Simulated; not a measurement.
Consider CoH, space group Fm-3m.

Symmetry: Fm-3m, No. 225, cubic system. Conventional cell: a = 3.686 Å, b = 3.686 Å, c = 3.686 Å, α = 90.00°, β = 90.00°, γ = 90.00°. Co has 6 H at 1.84 Å nearest. H has 6 Co at 1.84 Å nearest. Farther neighbours are not listed.

```
Co H
1.0
     0.00000    1.84296    1.84296
     1.84296    0.00000    1.84296
     3.68592    3.68592    0.00000
Co H
2 2
Direct
  0.00000 0.00000 0.00000
  0.00000 0.00000 0.50000
  0.50000 0.50000 0.25000
  0.50000 0.50000 0.75000
```

Computed with an electronic-structure code: r²SCAN; plane-wave spin-polarised DFT, collinear, default PAW files, self-consistent single point. Settings: cutoff 500 eV, 18×18×9 k-mesh, Fermi-Dirac occupations, smearing width 0.1 eV, r2SCAN, search for lower states off, initial order antiferro q=(0,0,1/2) +-, supercell matrix ([1, 0, 0], [0, 1, 0], [0, 0, 2]), starting moments 2 -2 0 0 μB. Functional: r²SCAN. The cell is a computed entry of a database, at its computed volume; whether it is the phase that this substance takes at low temperature was not checked, so the results belong to this structure alone. The program's own search for lower states was off in the run that this rests on.

Q: What does the calculation give for the site moment?

Opposed moments of equal size cancel, so the cell has no net moment. Symmetry leaves 2 kinds of site among the 4 atoms, and equivalent atoms carry values of equal size. Of the site moment by atom, the largest in size is 1.49 μB, on Co1.

Site moment by atom:

```
atom  site moment (μB)
 Co1              1.49
 Co2             -1.49
  H3              0.00
  H4              0.00
```

Measured cost: 79 s on 2 threads of Arm Neoverse N1, shared host (SCF, r2SCAN, spin-polarised, CoH, 4 atoms, k-mesh 18×18×9, cutoff 500 eV).

[Logs and program files are shortened in this print: banners, set-up blocks, solver, clock and traceback lines can be left out without a mark of their own.]

[Logs are printed without paths, hosts, clocks, repeated set-up lines and the standing remarks that a program may print on its own settings, such as how far it seeks lower states.]

[Hosts, paths, dates, database ids (printed as entryN), source tags and the programs' standing remarks are cut or masked in the printed files.]

[Where a cell is said to come from a database of computed structures, the database is the Materials Project.]
